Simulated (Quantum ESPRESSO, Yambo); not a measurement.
# Excitons of CuI (Marshite): kernels and approximations, part 3 of 4

How far does the k mesh set the exciton binding of CuI (Marshite)?

Quantum ESPRESSO 7.5 and Yambo 5.3.0; PBE and many-body steps on it, plane waves. Known limits of the many-body steps: not at the basis limit; d shell near the gap, gap tends to lie low; no spin-orbit coupling; bindings not settled in the k mesh.

So far. Step 8 (Triplet (no exchange term)): The lowest triplet lies at 1.381 eV; without spin-orbit coupling triplets are dark, so no spectrum is read. Step 9 (Empty states on the mesh, 6×6×6 mesh, 35 bands): On this mesh the gap is 1.096 eV.

The database entry behind the starting cell differs from later determinations by our own check (about 0.15 % long (mineral sample)), so it need not match the best structure at ambient conditions.

In doubt: a PseudoDojo file used here is known to give poor structures and forces, which bears on pressures, cells, forces and phonons.

### Step 11. k mesh (6×6×6)

This step: Bethe-Salpeter equation on PBE with a scissors shift, plane waves, norm-conserving pseudopotentials.

The input, bse6.in:

```
optics
bss
bse
em1s
dipoles
rim_cut
RandQpts= 1000000
RandGvec= 1 RL
Chimod= "HARTREE"
BSKmod= "SEX"
BSEmod= "resonant"
BSSmod= "d"
BSENGexx= 20 Ry
BSENGBlk= 4 Ry
% BSEQptR
 1 | 1 |
%
% BSEBands
 20 | 23 |
%
% BEnRange
 0 | 4 | eV
%
% BDmRange
 0.1 | 0.1 | eV
%
BEnSteps= 81
% BLongDir
 1 | 0 | 0 |
%
% BndsRnXs
 14 | 35 |
%
NGsBlkXs= 4 Ry
% LongDrXs
 1 | 1 | 1 |
%
% KfnQP_E
 0.55 | 1.0 | 1.0 |
%
WRbsWF
FFTGvecs= 38 Ry
```

Launch:

```bash
$ OMP_NUM_THREADS=1 mpirun -n 8 yambo -F bse6.in -J bse6 -C bse6 > bse6.log
```

Output:

```text
 Yambo, version 5.3.0

 [02] CORE Variables Setup
 =========================

  [... cell, symmetries and grids as in the set-up ...]

  [02.05] Energies & Occupations
  ==============================

  [X] === General ===
  [X] Electronic Temperature                        :  0.000000  0.000000 [eV K]
  [X] Bosonic    Temperature                        :  0.000000  0.000000 [eV K]
  [X] Finite Temperature mode                       : no
  [X] El. density                                   :  0.78968E+24 [cm-3]
  [X] Fermi Level                                   :  9.159123 [eV]

  [X] === Gaps and Widths ===
  [X] Conduction Band Min                           :  1.096433 [eV]
  [X] Valence Band Max                              :  0.000000 [eV]
  [X] Filled Bands                                  :  22
  [X] Empty Bands                                   :   23   35
  [X] Direct Gap                                    :  1.096433 [eV]
  [X] Direct Gap localized at k                     :  1
  [X] Indirect Gap                                  :  1.096433 [eV]
  [X] Indirect Gap between kpts                     :  1  1
  [X] Last valence band width                       :  1.487453 [eV]
  [X] 1st conduction band width                     :  2.840273 [eV]

 [03] Transferred momenta grid and indexing
 ==========================================

 [BZ sampling] Q-grid is User defined and/or read from the database

 IBZ Q-points                                      :  16
 BZ  Q-points                                      :  216

 K/Q-points units:
 rlu = crystal or reduced units; cc = cartesian coordinates; iku = interal k-units

 Q [ 1]         [rlu]:  0.000000  0.000000  0.000000
 Q [ 2]         [rlu]:  0.54360E-17  0.54360E-17  0.16667
[...]

 [11] Game Over & Game summary
```

8 MPI ranks of Arm Neoverse V2, shared host.

Numbers from this step:

- transitions in the window: 648
- direct gap of the transition levels: 1.646 eV
- lowest state: 1.416 eV
- first strong exciton (over a fiftieth of the strongest listed): 1.416 eV
- binding of the lowest state below the direct gap: 0.2305 eV
- Coulomb term of one mesh cell: 0.2596 eV

The binding is 0.89 times the screened Coulomb term of one mesh cell (0.26 eV), so it is not shown settled.

The lowest state lies at 1.416 eV, 0.231 eV under the direct gap.

### Step 12. Triplet (no exchange term)

bse7.in, as its differences from bse6.in of step 11:

```diff
@@ -12,3 +12,3 @@
 BSSmod= "d"
-BSENGexx= 20 Ry
+BSENGexx= 1 RL
 BSENGBlk= 4 Ry
```

Launch:

```bash
$ OMP_NUM_THREADS=1 mpirun -n 8 yambo -F bse7.in -J bse7,bse6_W -C bse7 > bse7.log
```

Output:

```text
 Yambo, version 5.3.0

 [02] CORE Variables Setup
 =========================

  [... cell, symmetries and grids as in the set-up ...]

  [02.05] Energies & Occupations
  ==============================

  [X] === General ===
  [X] Electronic Temperature                        :  0.000000  0.000000 [eV K]
  [X] Bosonic    Temperature                        :  0.000000  0.000000 [eV K]
  [X] Finite Temperature mode                       : no
  [X] El. density                                   :  0.78968E+24 [cm-3]
[...]

 [11] Game Over & Game summary
[key lines of the parts left out:]
```

The lowest triplet lies at 1.411 eV; without spin-orbit coupling triplets are dark, so no spectrum is read.

### Step 13. Empty states on the mesh, 8×8×8 mesh, 35 bands

This step: Quantum ESPRESSO 7.5; DFT, PBE, plane waves, norm-conserving pseudopotentials.

The input, pw.in:

```
&control
  calculation = 'nscf'
  prefix = 'x'
  outdir = 'o'
  pseudo_dir = 'pseudo'
/
&system
  ibrav = 0
  nat = 2
  ntyp = 2
  ecutwfc = 84.0
  nbnd = 35
  force_symmorphic = .true.
/
&electrons
  conv_thr = 1e-9
  electron_maxstep = 80
  diago_full_acc = .true.
  diago_thr_init = 5e-6
/
ATOMIC_SPECIES
  Cu 63.546 Cu.upf
  I 126.9 I.upf
CELL_PARAMETERS angstrom
  0.0000000000 3.0315000000 3.0315000000
  3.0315000000 -0.0000000000 3.0315000000
  3.0315000000 3.0315000000 0.0000000000
ATOMIC_POSITIONS crystal
  Cu 0.2500000000 0.2500000000 0.2500000000
  I 0.0000000000 0.0000000000 0.0000000000
K_POINTS automatic
  8 8 8 0 0 0
```

Launch:

```bash
$ OMP_NUM_THREADS=1 mpirun -n 8 pw.x -nk 4 -in pw.in > pw.out
```

Output:

```text
[banner, memory and clock lines left out]
Program PWSCF v.7.5 starts

     Atomic positions and unit cell read from directory:
     o/x.save/

     Message from routine setup:
     using ibrav=0 with symmetry is DISCOURAGED, use correct ibrav instead

     bravais-lattice index     =            0
     lattice parameter (alat)  =       8.1016  a.u.
     unit-cell volume          =     376.0099 (a.u.)^3
     number of atoms/cell      =            2
     number of atomic types    =            2
     number of electrons       =        44.00
[...]
-167.0560-113.9828-113.9828-113.9828-102.3482 -59.7749 -59.7749 -59.7748
[...]
24.0866  28.0970  28.0971

          k = 0.1768 0.1768-0.1768 (  4873 PWs)   bands (ev):

  -167.0560-113.9828-113.9828-113.9828-102.3482 -59.7748 -59.7748 -59.7748
[...]
5.5151   7.3098   7.3098   7.8950   8.7895   8.7895  11.3942  14.5836
    14.5836  14.6158  17.9475  17.9475  18.0367  20.8954  23.2320  23.2320
    25.7431  25.7431  26.2193

          k = 0.2652 0.2652-0.2652 (  4898 PWs)   bands (ev):

     [... further k-points ...]

     highest occupied, lowest unoccupied level (ev):     9.1591   10.2556

     XML data file, pseudopotentials, collected wavefunctions
```

It took 4 s on 8 MPI ranks; peak memory 0.43 GiB; 31 s of CPU time.

Numbers from this step:

```
gap                                                           : 1.096 eV
k of the valence top                                          : 0, 0, 0
k of the conduction bottom                                    : 0, 0, 0
least direct gap                                              : 1.096 eV
k points computed                                             : 29
lowest point of the top converged band, above the valence top : 15.15 eV
```

On this mesh the gap is 1.096 eV.

### Step 14. Conversion and set-up

This step: Yambo 5.3.0; conversion and set-up on PBE, plane waves, norm-conserving pseudopotentials.

Launch:

```bash
$ (cd o/x.save; p2y > p2y.log; mv SAVE ../..); yambo > setup.log
```

Output:

```text
 Yambo, version 5.3.0

 [02] CORE Variables Setup
 =========================

  [02.01] Unit cells
  ==================

  Cell kind             :  FCC
  Atoms in the cell     :  Cu  I
  number of Cu atoms    :  1
  number of I  atoms    :  1

  List of atomic masses
  Mass of Cu    :  63.54600
  Mass of I     :  126.9000

  List of atomic coordinates    : [cc]
  Cu1       :  2.864352  2.864352  2.864352  order 1
  I1       :  0.000000  0.000000  0.000000  order 2

  Alat factors          :  5.728705  5.728705  5.728705 [a.u.]
  Direct lattice volume :  376.0099 [a.u.]
[...]
Q [ 1]         [rlu]:  0.000000  0.000000  0.000000
 Q [ 2]         [rlu]:  0.21384E-17  0.21384E-17  0.12500
 Q [ 3]         [rlu]:  0.42768E-17  0.42768E-17  0.25000
[...]
Q [ 8]         [rlu]: -0.96010E-17  0.12500      0.37500
 Q [ 9]         [rlu]: -0.37885E-17  0.12500      0.50000
 Q [10]         [rlu]: -0.85536E-17  0.12500     -0.37500
     [... 17 further rows ...]
 Q [28]         [rlu]:  0.125000 -0.500000 -0.375000
 Q [29]         [rlu]:  0.250000 -0.500000 -0.250000

  [03.01] X indexes
  =================

   [03.01.01] Sigma indexes
   ========================

 [06] Game Over & Game summary
```

Hardware: 1 MPI rank.

### Step 15. k mesh (8×8×8)

This step: Bethe-Salpeter equation on PBE with a scissors shift, plane waves, norm-conserving pseudopotentials.

bse9.in, as its differences from bse7.in of step 12:

```diff
@@ -12,3 +12,3 @@
 BSSmod= "d"
-BSENGexx= 1 RL
+BSENGexx= 20 Ry
 BSENGBlk= 4 Ry
```

Launch:

```bash
$ OMP_NUM_THREADS=1 mpirun -n 8 yambo -F bse9.in -J bse9 -C bse9 > bse9.log
```

Output:

```text
 Yambo, version 5.3.0

 [02] CORE Variables Setup
 =========================

  [... cell, symmetries and grids as in the set-up ...]

  [02.05] Energies & Occupations
  ==============================

  [X] === General ===
  [X] Electronic Temperature                        :  0.000000  0.000000 [eV K]
  [X] Bosonic    Temperature                        :  0.000000  0.000000 [eV K]
  [X] Finite Temperature mode                       : no
  [X] El. density                                   :  0.78968E+24 [cm-3]
[...]
==========================================================

   [BSE] Exchange components :   561
   [BSE] Correlation components :    65   385

    [08.01.05.01] Screened interaction header I/O
    =============================================

    [08.01.05.02] Main kernel loop
    ==============================

    [08.01.05.03] Wave-Function Phases
    ==================================

    [BSE] WF phases found       :  39.70905 [o/o]

   [08.01.06] BSE solver(s) @q1
   ============================

   [SLK-Digonalization]  Pools        :  2
   [SLK-Digonalization]  BLACS grid   :  2  2

   [08.01.07] Diago Solver @q1
   ===========================

 [11] Game Over & Game summary
```

Hardware: 8 MPI ranks.

Numbers from this step:

- transitions in the window: 1536
- direct gap of the transition levels: 1.646 eV
- lowest state: 1.457 eV
- first strong exciton (over a fiftieth of the strongest listed): 1.457 eV
- binding of the lowest state below the direct gap: 0.1890 eV
- Coulomb term of one mesh cell: 0.2125 eV

The binding is 0.89 times the screened Coulomb term of one mesh cell (0.21 eV), so it is not shown settled.

The lowest state lies at 1.457 eV, 0.189 eV under the direct gap.

### Step 16. Triplet (no exchange term)

bse10.in, as its differences from bse9.in of step 15:

```diff
@@ -12,3 +12,3 @@
 BSSmod= "d"
-BSENGexx= 20 Ry
+BSENGexx= 1 RL
 BSENGBlk= 4 Ry
```

Launch:

```bash
$ OMP_NUM_THREADS=1 mpirun -n 8 yambo -F bse10.in -J bse10,bse9_W -C bse10 > bse10.log
```

Output:

```text
 Yambo, version 5.3.0

 [02] CORE Variables Setup
 =========================

  [... cell, symmetries and grids as in the set-up ...]

  [02.05] Energies & Occupations
  ==============================

  [X] === General ===
  [X] Electronic Temperature                        :  0.000000  0.000000 [eV K]
  [X] Bosonic    Temperature                        :  0.000000  0.000000 [eV K]
  [X] Finite Temperature mode                       : no
  [X] El. density                                   :  0.78968E+24 [cm-3]
[...]
=========================================

  [WARNING] [r,Vnl^pseudo] included in position and velocity dipoles.

  [WARNING] In case H contains other non local terms, these are neglected

 [07] Static Dielectric Matrix
 =============================

    [08.01.05.02] Main kernel loop
    ==============================

    [08.01.05.03] Wave-Function Phases
    ==================================

    [BSE] WF phases found       :  39.70905 [o/o]

   [08.01.06] BSE solver(s) @q1
   ============================

   [SLK-Digonalization]  Pools        :  2
   [SLK-Digonalization]  BLACS grid   :  2  2

   [08.01.07] Diago Solver @q1
   ===========================

 [11] Game Over & Game summary
```

The lowest triplet lies at 1.455 eV; without spin-orbit coupling triplets are dark, so no spectrum is read.

### Step 17. Empty states on the mesh, 10×10×10 mesh, 35 bands

This step: Quantum ESPRESSO 7.5; DFT, PBE, plane waves, norm-conserving pseudopotentials.

pw.in: that of step 13 with these lines changed.

```diff
@@ -31,2 +31,2 @@
 K_POINTS automatic
-  8 8 8 0 0 0
+  10 10 10 0 0 0
```

Launch:

```bash
$ OMP_NUM_THREADS=1 mpirun -n 8 pw.x -nk 4 -in pw.in > pw.out
```

Output:

```text
[banner, memory and clock lines left out]
Program PWSCF v.7.5 starts

     Atomic positions and unit cell read from directory:
     o/x.save/

     Message from routine setup:
     using ibrav=0 with symmetry is DISCOURAGED, use correct ibrav instead

     bravais-lattice index     =            0
     lattice parameter (alat)  =       8.1016  a.u.
     unit-cell volume          =     376.0099 (a.u.)^3
     number of atoms/cell      =            2
     number of atomic types    =            2
     number of electrons       =        44.00
[...]
-167.0560-113.9829-113.9829-113.9828-102.3482 -59.7749 -59.7749 -59.7748
[...]
23.7230  28.4655  28.4655

          k = 0.1414 0.1414-0.1414 (  4882 PWs)   bands (ev):

  -167.0560-113.9828-113.9828-113.9828-102.3482 -59.7749 -59.7749 -59.7748
[...]
5.5115   7.3086   7.3086   8.1210   8.8974   8.8974  11.3120  14.1948
    14.4731  14.4731  17.8999  17.8999  18.2219  20.0603  22.3908  22.3908
    25.3920  26.7300  26.7300

          k = 0.2121 0.2121-0.2121 (  4876 PWs)   bands (ev):

     [... further k-points ...]

     highest occupied, lowest unoccupied level (ev):     9.1591   10.2556

     XML data file, pseudopotentials, collected wavefunctions
```

Elapsed: 5.7 s, on 8 MPI ranks; peak memory 0.43 GiB.

Numbers from this step:

| Property | Result |
| --- | --- |
| gap | 1.096 eV |
| k of the valence top | 0, 0, 0 |
| k of the conduction bottom | 0, 0, 0 |
| least direct gap | 1.096 eV |
| k points computed | 47 |
| lowest point of the top converged band, above the valence top | 15.29 eV |

On this mesh the gap is 1.096 eV.

### Step 18. Conversion and set-up

This step: Yambo 5.3.0; conversion and set-up on PBE, plane waves, norm-conserving pseudopotentials.

Launch:

```bash
$ (cd o/x.save; p2y > p2y.log; mv SAVE ../..); yambo > setup.log
```

Output:

```text
 Yambo, version 5.3.0

 [02] CORE Variables Setup
 =========================

  [02.01] Unit cells
  ==================

  Cell kind             :  FCC
  Atoms in the cell     :  Cu  I
  number of Cu atoms    :  1
  number of I  atoms    :  1

  List of atomic masses
  Mass of Cu    :  63.54600
  Mass of I     :  126.9000

  List of atomic coordinates    : [cc]
  Cu1       :  2.864352  2.864352  2.864352  order 1
  I1       :  0.000000  0.000000  0.000000  order 2

  Alat factors          :  5.728705  5.728705  5.728705 [a.u.]
  Direct lattice volume :  376.0099 [a.u.]
[...]
Q [ 1]         [rlu]:  0.000000  0.000000  0.000000
 Q [ 2]         [rlu]:  0.13027E-17  0.13027E-17  0.10000
 Q [ 3]         [rlu]:  0.15602E-18  0.15602E-18  0.20000
[...]
Q [ 8]         [rlu]: -0.53434E-18  0.10000      0.20000
 Q [ 9]         [rlu]:  0.15602E-18  0.10000      0.30000
 Q [10]         [rlu]: -0.30308E-17  0.10000      0.40000
     [... 35 further rows ...]
 Q [46]         [rlu]:  0.200000  0.400000 -0.300000
 Q [47]         [rlu]:  0.200000 -0.500000 -0.300000

  [03.01] X indexes
  =================

   [03.01.01] Sigma indexes
   ========================

 [06] Game Over & Game summary
```

### Step 19. k mesh (10×10×10)

This step: Bethe-Salpeter equation on PBE with a scissors shift, plane waves, norm-conserving pseudopotentials.

bse12.in, as its differences from bse10.in of step 16:

```diff
@@ -12,3 +12,3 @@
 BSSmod= "d"
-BSENGexx= 1 RL
+BSENGexx= 20 Ry
 BSENGBlk= 4 Ry
```

Launch:

```bash
$ OMP_NUM_THREADS=1 mpirun -n 8 yambo -F bse12.in -J bse12 -C bse12 > bse12.log
```

Output:

```text
 Yambo, version 5.3.0

 [02] CORE Variables Setup
 =========================

  [... cell, symmetries and grids as in the set-up ...]

  [02.05] Energies & Occupations
  ==============================

  [X] === General ===
  [X] Electronic Temperature                        :  0.000000  0.000000 [eV K]
  [X] Bosonic    Temperature                        :  0.000000  0.000000 [eV K]
  [X] Finite Temperature mode                       : no
  [X] El. density                                   :  0.78968E+24 [cm-3]
[...]
==========================================================

   [BSE] Exchange components :   561
   [BSE] Correlation components :    65   385

    [08.01.05.01] Screened interaction header I/O
    =============================================

    [08.01.05.02] Main kernel loop
    ==============================

    [08.01.05.03] Wave-Function Phases
    ==================================

    [BSE] WF phases found       :  46.39849 [o/o]

   [08.01.06] BSE solver(s) @q1
   ============================

   [SLK-Digonalization]  Pools        :  2
   [SLK-Digonalization]  BLACS grid   :  2  2

   [08.01.07] Diago Solver @q1
   ===========================

 [11] Game Over & Game summary
```

This step gave:

* transitions in the window: 3000
* direct gap of the transition levels: 1.646 eV
* lowest state: 1.491 eV
* first strong exciton (over a fiftieth of the strongest listed): 1.491 eV
* binding of the lowest state below the direct gap: 0.1558 eV
* Coulomb term of one mesh cell: 0.1744 eV

The binding is 0.89 times the screened Coulomb term of one mesh cell (0.17 eV), so it is not shown settled.

The lowest state lies at 1.491 eV, 0.156 eV under the direct gap.

[end of part 3 of 4]

[Paths, hosts, dates, memory and timing lines, banners, echoed tables and standing remarks are left out of the program output.]

[Logs are printed without paths, hosts, clocks, repeated set-up lines and the standing remarks that a program may print on its own settings, such as how far it seeks lower states.]

[Runs of the session that timed out or met a known fault of the program may be left out.]

[Hosts, paths, dates, database ids (printed as entryN), source tags and the programs' standing remarks are cut or masked in the printed files.]
